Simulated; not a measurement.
# Magnetic state of CuF2 from several starts, part 2 of 3

Wanted: the moments of CuF2 and the energy of each order that was tried.

Plane-wave spin-polarised DFT; first run at PBE with U = 6 eV on Cu d; each input names its own settings.

So far, largest site moment (μB): step 2 (run 1 (ferro ++)) 0.797; step 3 (run 2 (antiferro q=(0,1/2,1/2) +−+−)) 0.789.

### 4. Order 3, typed as antiferro q=(0,1/2,0) +−+−

Level of this step: PBE with U = 6 eV on Cu d; plane-wave spin-polarised DFT, collinear, default PAW files, self-consistent single point.

The density is converged from the given moments; the state reached depends on that start.

The shells start from the occupation matrices of the lowest run so far, in the hope that the orders share one orbital state.

The cell is doubled to 12 atoms to hold this order.

This run holds the same structure in another cell (c 7.012 → 5.343 Å, α 49.6 → 90.0°, β 113.4 → 121.4°).

File input.yaml:

```yaml
crystal:
  lattice:
    - [3.32, 0.0, 0.0]
    - [0.0, 9.08, 0.0]
    - [-2.7868682953, 0.0, 4.5589330534]
  atoms:
    - { symbol: Cu, position: [0.0, 0.0, 0.0], spin: 1.0 }
    - { symbol: Cu, position: [0.0, 0.5, 0.0], spin: -1.0 }
    - { symbol: Cu, position: [0.0, 0.25, 0.5], spin: 1.0 }
    - { symbol: Cu, position: [0.0, 0.75, 0.5], spin: -1.0 }
    - { symbol: F, position: [0.256, 0.15, 0.3] }
    - { symbol: F, position: [0.256, 0.65, 0.3] }
    - { symbol: F, position: [0.744, 0.4, 0.2] }
    - { symbol: F, position: [0.744, 0.9, 0.2] }
    - { symbol: F, position: [0.744, 0.35, 0.7] }
    - { symbol: F, position: [0.744, 0.85, 0.7] }
    - { symbol: F, position: [0.256, 0.1, 0.8] }
    - { symbol: F, position: [0.256, 0.6, 0.8] }
magnetization:
  spin_polarized: true
kpoints:
  mp_grid: { grid: [8, 3, 6] }
hamiltonian:
  xc: pbe
  hubbard:
    occupation_matrices:
      a0_more:
        matrix:
          - [0.9959, 0.0, 0.001, 0.0004, 0.0007]
          - [0.0, 0.9937, 0.0003, -0.0009, -0.0029]
          - [0.001, 0.0003, 0.9938, -0.0017, 0.0004]
          - [0.0004, -0.0009, -0.0017, 0.9954, -0.0003]
          - [0.0007, -0.0029, 0.0004, -0.0003, 0.9936]
      a0_less:
        matrix:
          - [0.956, 0.0635, 0.1284, 0.0695, 0.0689]
          - [0.0635, 0.8945, -0.199, -0.1095, -0.1097]
          - [0.1284, -0.199, 0.5949, -0.2195, -0.2136]
          - [0.0695, -0.1095, -0.2195, 0.8779, -0.117]
          - [0.0689, -0.1097, -0.2136, -0.117, 0.8783]
      a1_more:
        matrix:
          - [0.996, 0.0, -0.0012, 0.0001, -0.0004]
          - [0.0, 0.9937, 0.0002, -0.0008, 0.0022]
          - [-0.0012, 0.0002, 0.993, 0.0019, 0.0008]
          - [0.0001, -0.0008, 0.0019, 0.996, -0.0001]
          - [-0.0004, 0.0022, 0.0008, -0.0001, 0.994]
      a1_less:
        matrix:
          - [0.9574, 0.0625, -0.1283, 0.0676, -0.0644]
          - [0.0625, 0.8932, 0.2035, -0.1084, 0.1055]
          - [-0.1283, 0.2035, 0.5793, 0.2202, -0.2067]
          - [0.0676, -0.1084, 0.2202, 0.8808, 0.1095]
          - [-0.0644, 0.1055, -0.2067, 0.1095, 0.8898]
    sites:
      - { site: 0, l: d, u_eff: 6.0, starting_ns: [{ spin: up, occupation_matrix: a0_more }, { spin: down, occupation_matrix: a0_less }] }
      - { site: 1, l: d, u_eff: 6.0, starting_ns: [{ spin: up, occupation_matrix: a0_less }, { spin: down, occupation_matrix: a0_more }] }
      - { site: 2, l: d, u_eff: 6.0, starting_ns: [{ spin: up, occupation_matrix: a1_more }, { spin: down, occupation_matrix: a1_less }] }
      - { site: 3, l: d, u_eff: 6.0, starting_ns: [{ spin: up, occupation_matrix: a1_less }, { spin: down, occupation_matrix: a1_more }] }
scf:
  occupations: { method: fermi_dirac, width: 0.02 }
  lower_state_search: "off"
checkpoint:
  write: ground.run
  compress: false
  write_wavefunctions: false
  write_every: 100000
```

Launch:

```
dft run input.yaml --threads 4 --pin off --max-ram 8192MiB --backend cpu --events-out ev --progress --plain --runs-dir out
```

Numbers of over 12 decimals in the logs are rounded to 6 here.

What it wrote:

```text
Warning: crystal.symmetry: narrowed to the stabiliser of the occupation matrices — unitary ops 2 → 1, anti-unitary 2 → 1; lowered by the specified shells (site 0, l: d), (site 1, l: d), (site 2, l: d), (site 3, l: d); largest admitted image defect 4.4e-16, smallest excluded 1.6e-2 — at a splitting's scale: the group the occupation matrices' own texture admits
[...]
Free energy (F): -32960.163611 eV
[...]
Internal energy: -32960.163611 eV  (E = F + TS)
E sigma→0 (E₀):  -32960.163611 eV
Fermi energy:    6.028644 eV
[...]
--- Specified on-site occupations, and those of the state reported ---
  electrons in the specified blocks: 36.6944 specified, 36.6963 found
[...]
Occupation matrices written to <dir>
[key lines of the parts left out:]
SCF converged after 17 iterations
Magnetization: 0.0000 μB (66.0000 up, 66.0000 down)
```

The job ended after 27 s (4 threads of Intel Xeon Platinum 8488C (Sapphire Rapids), shared host; peak memory 1.4 GiB; 1.7 min of CPU time).

Site moment by atom:

| atom | site moment (μB) |
| --- | --- |
| Cu1 | 0.787 |
| Cu2 | -0.787 |
| Cu3 | 0.787 |
| Cu4 | -0.787 |
| F5 | 0.083 |
| F6 | -0.083 |
| F7 | -0.002 |
| F8 | 0.002 |
| F9 | 0.002 |
| F10 | -0.002 |
| F11 | 0.083 |
| F12 | -0.083 |

The run ends antiferromagnetic, with moments up to 0.787 μB, 4.32 meV an atom below the first run in free energy.

### 5. Run 4 (antiferro +−)

The density is converged from the given moments; the state reached depends on that start.

The shells start from the occupation matrices of the lowest run so far, in the hope that the orders share one orbital state.

File input.yaml:

```yaml
crystal:
  lattice:
    - [3.32, 0.0, 0.0]
    - [0.0, 4.54, 0.0]
    - [-2.7868682953, 0.0, 4.5589330534]
  atoms:
    - { symbol: Cu, position: [0.0, 0.0, 0.0], spin: 1.0 }
    - { symbol: Cu, position: [0.0, 0.5, 0.5], spin: -1.0 }
    - { symbol: F, position: [0.256, 0.3, 0.3] }
    - { symbol: F, position: [0.744, 0.8, 0.2] }
    - { symbol: F, position: [0.744, 0.7, 0.7] }
    - { symbol: F, position: [0.256, 0.2, 0.8] }
magnetization:
  spin_polarized: true
kpoints:
  mp_grid: { grid: [8, 6, 6] }
hamiltonian:
  xc: pbe
  hubbard:
    occupation_matrices:
      a0_more:
        matrix:
          - [0.9959, 0.0, 0.0011, 0.0003, 0.0006]
          - [0.0, 0.9937, 0.0, -0.0008, -0.0025]
          - [0.0011, 0.0, 0.9934, -0.0018, 0.0006]
          - [0.0003, -0.0008, -0.0018, 0.9957, -0.0001]
          - [0.0006, -0.0025, 0.0006, -0.0001, 0.9938]
      a0_less:
        matrix:
          - [0.9565, 0.063, 0.1287, 0.0687, 0.0667]
          - [0.063, 0.8944, -0.2008, -0.1088, -0.1071]
          - [0.1287, -0.2008, 0.5869, -0.2201, -0.2098]
          - [0.0687, -0.1088, -0.2201, 0.8791, -0.1131]
          - [0.0667, -0.1071, -0.2098, -0.1131, 0.8846]
      a1_more:
        matrix:
          - [0.9959, 0.0, -0.0011, 0.0003, -0.0006]
          - [0.0, 0.9937, 0.0, -0.0008, 0.0025]
          - [-0.0011, 0.0, 0.9934, 0.0018, 0.0006]
          - [0.0003, -0.0008, 0.0018, 0.9957, 0.0001]
          - [-0.0006, 0.0025, 0.0006, 0.0001, 0.9938]
      a1_less:
        matrix:
          - [0.9566, 0.0629, -0.1286, 0.0687, -0.0666]
          - [0.0629, 0.8944, 0.2008, -0.1088, 0.1071]
          - [-0.1286, 0.2008, 0.587, 0.2202, -0.2097]
          - [0.0687, -0.1088, 0.2202, 0.879, 0.1131]
          - [-0.0666, 0.1071, -0.2097, 0.1131, 0.8847]
    sites:
      - { site: 0, l: d, u_eff: 6.0, starting_ns: [{ spin: up, occupation_matrix: a0_more }, { spin: down, occupation_matrix: a0_less }] }
      - { site: 1, l: d, u_eff: 6.0, starting_ns: [{ spin: up, occupation_matrix: a1_less }, { spin: down, occupation_matrix: a1_more }] }
scf:
  occupations: { method: fermi_dirac, width: 0.02 }
  lower_state_search: "off"
checkpoint:
  write: ground.run
  compress: false
  write_wavefunctions: false
  write_every: 100000
```

What it wrote:

```text
[...]
Crystal: 6 atoms, lattice volume = 68.716 Å³
Basis set: ecut = 420 eV, 1353 PW (Γ)
Bands: 41, of which v1, the nominal top of the filled ones, is band 33 counted from 1 (32 counted from 0)
Symmetry: 2 space group operations
[...]
k-points: 148 of 288
[...]
Starting moments: Σ|m| = 2 μB on 2 of 6 sites
[...]
Free energy (F): -16480.100856 eV
[...]
Internal energy: -16480.100856 eV  (E = F + TS)
E sigma→0 (E₀):  -16480.100856 eV
Fermi energy:    6.110391 eV
[...]
--- Specified on-site occupations, and those of the state reported ---
  electrons in the specified blocks: 18.3482 specified, 18.3533 found
[...]
Occupation matrices written to <dir>
[key lines of the parts left out:]
SCF converged after 14 iterations
Magnetization: 0.0000 μB (33.0000 up, 33.0000 down)
```

Wall time 11 s (4 threads); peak memory 0.94 GiB; 40 s of CPU time.

The run ends antiferromagnetic, with moments up to 0.779 μB, 7.49 meV an atom below the first run in free energy.

### 6. Start 5: antiferro q=(1/2,1/2,1/2) +−+−

The shells start from the occupation matrices of the lowest run so far, in the hope that the orders share one orbital state.

This order needs a doubled cell of 12 atoms.

File input.yaml:

```yaml
crystal:
  lattice:
    - [6.64, 0.0, 0.0]
    - [3.32, 4.54, 0.0]
    - [0.5331317047, 0.0, 4.5589330534]
  atoms:
    - { symbol: Cu, position: [0.0, 0.0, 0.0], spin: 1.0 }
    - { symbol: Cu, position: [0.5, 0.0, 0.0], spin: -1.0 }
    - { symbol: Cu, position: [0.5, 0.5, 0.5], spin: 1.0 }
    - { symbol: Cu, position: [0.0, 0.5, 0.5], spin: -1.0 }
    - { symbol: F, position: [0.828, 0.3, 0.3] }
    - { symbol: F, position: [0.328, 0.3, 0.3] }
    - { symbol: F, position: [0.872, 0.8, 0.2] }
    - { symbol: F, position: [0.372, 0.8, 0.2] }
    - { symbol: F, position: [0.672, 0.7, 0.7] }
    - { symbol: F, position: [0.172, 0.7, 0.7] }
    - { symbol: F, position: [0.628, 0.2, 0.8] }
    - { symbol: F, position: [0.128, 0.2, 0.8] }
magnetization:
  spin_polarized: true
kpoints:
  mp_grid: { grid: [4, 5, 5] }
hamiltonian:
  xc: pbe
  hubbard:
    occupation_matrices:
      a0_more:
        matrix:
          - [0.9958, 0.0002, 0.0013, 0.0006, 0.0006]
          - [0.0002, 0.9933, -0.0003, -0.0011, -0.0027]
          - [0.0013, -0.0003, 0.993, -0.0021, 0.0007]
          - [0.0006, -0.0011, -0.0021, 0.9952, -0.0002]
          - [0.0006, -0.0027, 0.0007, -0.0002, 0.9935]
      a0_less:
        matrix:
          - [0.9559, 0.0643, 0.129, 0.07, 0.0663]
          - [0.0643, 0.8921, -0.2021, -0.1113, -0.1067]
          - [0.129, -0.2021, 0.5924, -0.2211, -0.2053]
          - [0.07, -0.1113, -0.2211, 0.8769, -0.1126]
          - [0.0663, -0.1067, -0.2053, -0.1126, 0.8886]
      a1_more:
        matrix:
          - [0.9958, 0.0002, -0.0013, 0.0006, -0.0006]
          - [0.0002, 0.9933, 0.0003, -0.0011, 0.0027]
          - [-0.0013, 0.0003, 0.993, 0.0021, 0.0007]
          - [0.0006, -0.0011, 0.0021, 0.9952, 0.0002]
          - [-0.0006, 0.0027, 0.0007, 0.0002, 0.9935]
      a1_less:
        matrix:
          - [0.9559, 0.0643, -0.129, 0.07, -0.0663]
          - [0.0643, 0.8921, 0.2021, -0.1113, 0.1067]
          - [-0.129, 0.2021, 0.5924, 0.2211, -0.2053]
          - [0.07, -0.1113, 0.2211, 0.8769, 0.1126]
          - [-0.0663, 0.1067, -0.2053, 0.1126, 0.8886]
    sites:
      - { site: 0, l: d, u_eff: 6.0, starting_ns: [{ spin: up, occupation_matrix: a0_more }, { spin: down, occupation_matrix: a0_less }] }
      - { site: 1, l: d, u_eff: 6.0, starting_ns: [{ spin: up, occupation_matrix: a0_less }, { spin: down, occupation_matrix: a0_more }] }
      - { site: 2, l: d, u_eff: 6.0, starting_ns: [{ spin: up, occupation_matrix: a1_more }, { spin: down, occupation_matrix: a1_less }] }
      - { site: 3, l: d, u_eff: 6.0, starting_ns: [{ spin: up, occupation_matrix: a1_less }, { spin: down, occupation_matrix: a1_more }] }
scf:
  occupations: { method: fermi_dirac, width: 0.02 }
  lower_state_search: "off"
checkpoint:
  write: ground.run
  compress: false
  write_wavefunctions: false
  write_every: 100000
```

What it wrote:

```text
[...]
Crystal: 12 atoms, lattice volume = 137.432 Å³
Basis set: ecut = 420 eV, 2697 PW (Γ)
Bands: 82, of which v1, the nominal top of the filled ones, is band 66 counted from 1 (65 counted from 0)
Symmetry: 2 space group operations
[...]
k-points: 51 of 100
[...]
Starting moments: Σ|m| = 4 μB on 4 of 12 sites
[...]
Free energy (F): -32960.161911 eV
[...]
Internal energy: -32960.161911 eV  (E = F + TS)
E sigma→0 (E₀):  -32960.161911 eV
Fermi energy:    6.048528 eV
[...]
--- Specified on-site occupations, and those of the state reported ---
  electrons in the specified blocks: 36.7068 specified, 36.6950 found
[...]
Occupation matrices written to <dir>
[key lines of the parts left out:]
SCF converged after 16 iterations
Magnetization: 0.0000 μB (66.0000 up, 66.0000 down)
```

Elapsed: 19 s, on 4 threads; peak memory 1.3 GiB.

The run ends antiferromagnetic, with moments up to 0.787 μB, 4.17 meV an atom below the first run in free energy.

### 7. Start 6: antiferro q=(1/2,0,0) +−−+

The shells start from the occupation matrices of the lowest run so far, in the hope that the orders share one orbital state.

The cell is doubled to 12 atoms to hold this order.

This run holds the same structure in another cell (b 5.624 → 4.540 Å, c 4.590 → 5.343 Å, α 86.1 → 90.0°, β 83.3 → 121.4°, γ 53.8 → 90.0°).

Changes to input.yaml since step 6:

```diff
@@ -3,4 +3,4 @@
     - [6.64, 0.0, 0.0]
-    - [3.32, 4.54, 0.0]
-    - [0.5331317047, 0.0, 4.5589330534]
+    - [0.0, 4.54, 0.0]
+    - [-2.7868682953, 0.0, 4.5589330534]
   atoms:
@@ -8,12 +8,12 @@
     - { symbol: Cu, position: [0.5, 0.0, 0.0], spin: -1.0 }
+    - { symbol: Cu, position: [0.0, 0.5, 0.5], spin: -1.0 }
     - { symbol: Cu, position: [0.5, 0.5, 0.5], spin: 1.0 }
-    - { symbol: Cu, position: [0.0, 0.5, 0.5], spin: -1.0 }
-    - { symbol: F, position: [0.828, 0.3, 0.3] }
-    - { symbol: F, position: [0.328, 0.3, 0.3] }
+    - { symbol: F, position: [0.128, 0.3, 0.3] }
+    - { symbol: F, position: [0.628, 0.3, 0.3] }
+    - { symbol: F, position: [0.372, 0.8, 0.2] }
     - { symbol: F, position: [0.872, 0.8, 0.2] }
-    - { symbol: F, position: [0.372, 0.8, 0.2] }
-    - { symbol: F, position: [0.672, 0.7, 0.7] }
-    - { symbol: F, position: [0.172, 0.7, 0.7] }
+    - { symbol: F, position: [0.372, 0.7, 0.7] }
+    - { symbol: F, position: [0.872, 0.7, 0.7] }
+    - { symbol: F, position: [0.128, 0.2, 0.8] }
     - { symbol: F, position: [0.628, 0.2, 0.8] }
-    - { symbol: F, position: [0.128, 0.2, 0.8] }
 magnetization:
@@ -21,3 +21,3 @@
 kpoints:
-  mp_grid: { grid: [4, 5, 5] }
+  mp_grid: { grid: [4, 6, 6] }
 hamiltonian:
@@ -57,4 +57,4 @@
       - { site: 1, l: d, u_eff: 6.0, starting_ns: [{ spin: up, occupation_matrix: a0_less }, { spin: down, occupation_matrix: a0_more }] }
-      - { site: 2, l: d, u_eff: 6.0, starting_ns: [{ spin: up, occupation_matrix: a1_more }, { spin: down, occupation_matrix: a1_less }] }
-      - { site: 3, l: d, u_eff: 6.0, starting_ns: [{ spin: up, occupation_matrix: a1_less }, { spin: down, occupation_matrix: a1_more }] }
+      - { site: 2, l: d, u_eff: 6.0, starting_ns: [{ spin: up, occupation_matrix: a1_less }, { spin: down, occupation_matrix: a1_more }] }
+      - { site: 3, l: d, u_eff: 6.0, starting_ns: [{ spin: up, occupation_matrix: a1_more }, { spin: down, occupation_matrix: a1_less }] }
 scf:
```

What it wrote:

```text
[...]
Crystal: 12 atoms, lattice volume = 137.432 Å³
Basis set: ecut = 420 eV, 2697 PW (Γ)
Bands: 82, of which v1, the nominal top of the filled ones, is band 66 counted from 1 (65 counted from 0)
Symmetry: 4 space group operations
[...]
k-points: 56 of 144
[...]
Starting moments: Σ|m| = 4 μB on 4 of 12 sites
[...]
Free energy (F): -32960.210038 eV
[...]
Internal energy: -32960.210038 eV  (E = F + TS)
E sigma→0 (E₀):  -32960.210038 eV
Fermi energy:    6.099553 eV
[...]
--- Specified on-site occupations, and those of the state reported ---
  electrons in the specified blocks: 36.7068 specified, 36.7107 found
[...]
Occupation matrices written to <dir>
[key lines of the parts left out:]
SCF converged after 14 iterations
Magnetization: 0.0000 μB (66.0000 up, 66.0000 down)
```

The job ended after 18 s (4 threads; peak memory 1.3 GiB; 69 s of CPU time).

The run ends antiferromagnetic, with moments up to 0.778 μB, 8.18 meV an atom below the first run in free energy.

### 8. Run 7 (antiferro +−)

The same order again, its shells started from the orbital state of the lowest run.

File input.yaml:

```yaml
crystal:
  lattice:
    - [3.32, 0.0, 0.0]
    - [0.0, 4.54, 0.0]
    - [-2.7868682953, 0.0, 4.5589330534]
  atoms:
    - { symbol: Cu, position: [0.0, 0.0, 0.0], spin: 1.0 }
    - { symbol: Cu, position: [0.0, 0.5, 0.5], spin: -1.0 }
    - { symbol: F, position: [0.256, 0.3, 0.3] }
    - { symbol: F, position: [0.744, 0.8, 0.2] }
    - { symbol: F, position: [0.744, 0.7, 0.7] }
    - { symbol: F, position: [0.256, 0.2, 0.8] }
magnetization:
  spin_polarized: true
kpoints:
  mp_grid: { grid: [8, 6, 6] }
hamiltonian:
  xc: pbe
  hubbard:
    occupation_matrices:
      a0_more:
        matrix:
          - [0.9958, 0.0002, 0.0013, 0.0005, 0.0007]
          - [0.0002, 0.9934, -0.0002, -0.0013, -0.0026]
          - [0.0013, -0.0002, 0.9929, -0.0021, 0.0007]
          - [0.0005, -0.0013, -0.0021, 0.9953, -0.0004]
          - [0.0007, -0.0026, 0.0007, -0.0004, 0.9936]
      a0_less:
        matrix:
          - [0.9559, 0.0641, 0.129, 0.0701, 0.0662]
          - [0.0641, 0.8924, -0.2014, -0.1109, -0.1066]
          - [0.129, -0.2014, 0.5933, -0.2209, -0.2052]
          - [0.0701, -0.1109, -0.2209, 0.8767, -0.1124]
          - [0.0662, -0.1066, -0.2052, -0.1124, 0.8883]
      a1_more:
        matrix:
          - [0.9958, 0.0002, -0.0013, 0.0005, -0.0007]
          - [0.0002, 0.9934, 0.0002, -0.0013, 0.0026]
          - [-0.0013, 0.0002, 0.9929, 0.0021, 0.0007]
          - [0.0005, -0.0013, 0.0021, 0.9953, 0.0004]
          - [-0.0007, 0.0026, 0.0007, 0.0004, 0.9936]
      a1_less:
        matrix:
          - [0.9559, 0.0641, -0.129, 0.0701, -0.0662]
          - [0.0641, 0.8924, 0.2014, -0.1109, 0.1066]
          - [-0.129, 0.2014, 0.5933, 0.2209, -0.2052]
          - [0.0701, -0.1109, 0.2209, 0.8767, 0.1124]
          - [-0.0662, 0.1066, -0.2052, 0.1124, 0.8883]
    sites:
      - { site: 0, l: d, u_eff: 6.0, starting_ns: [{ spin: up, occupation_matrix: a0_more }, { spin: down, occupation_matrix: a0_less }] }
      - { site: 1, l: d, u_eff: 6.0, starting_ns: [{ spin: up, occupation_matrix: a1_less }, { spin: down, occupation_matrix: a1_more }] }
scf:
  occupations: { method: fermi_dirac, width: 0.02 }
  lower_state_search: "off"
checkpoint:
  write: ground.run
  compress: false
  write_wavefunctions: false
  write_every: 100000
```

What it wrote:

```text
[...]
Crystal: 6 atoms, lattice volume = 68.716 Å³
Basis set: ecut = 420 eV, 1353 PW (Γ)
Bands: 41, of which v1, the nominal top of the filled ones, is band 33 counted from 1 (32 counted from 0)
Symmetry: 2 space group operations
[...]
k-points: 148 of 288
[...]
Starting moments: Σ|m| = 2 μB on 2 of 6 sites
[...]
Free energy (F): -16480.100856 eV
[...]
Internal energy: -16480.100856 eV  (E = F + TS)
E sigma→0 (E₀):  -16480.100856 eV
Fermi energy:    6.109994 eV
[...]
--- Specified on-site occupations, and those of the state reported ---
  electrons in the specified blocks: 18.3552 specified, 18.3533 found
[...]
Occupation matrices written to <dir>
[key lines of the parts left out:]
SCF converged after 13 iterations
Magnetization: 0.0000 μB (33.0000 up, 33.0000 down)
```

Wall time 9.2 s (4 threads); peak memory 0.93 GiB; 35 s of CPU time.

The run ends antiferromagnetic, with moments up to 0.779 μB, 7.49 meV an atom below the first run in free energy.

It ends on the same state as the earlier run of this order.

(Part 2 of 3 ends here.)

[Logs and program files are shortened in this print: banners, set-up blocks, solver, clock and traceback lines can be left out without a mark of their own.]

[Logs are printed without paths, hosts, clocks, repeated set-up lines and the standing remarks that a program may print on its own settings, such as how far it seeks lower states.]

[Hosts, paths, dates, database ids (printed as entryN), source tags and the programs' standing remarks are cut or masked in the printed files.]

[Where a cell is said to come from a database of computed structures, the database is the Materials Project.]
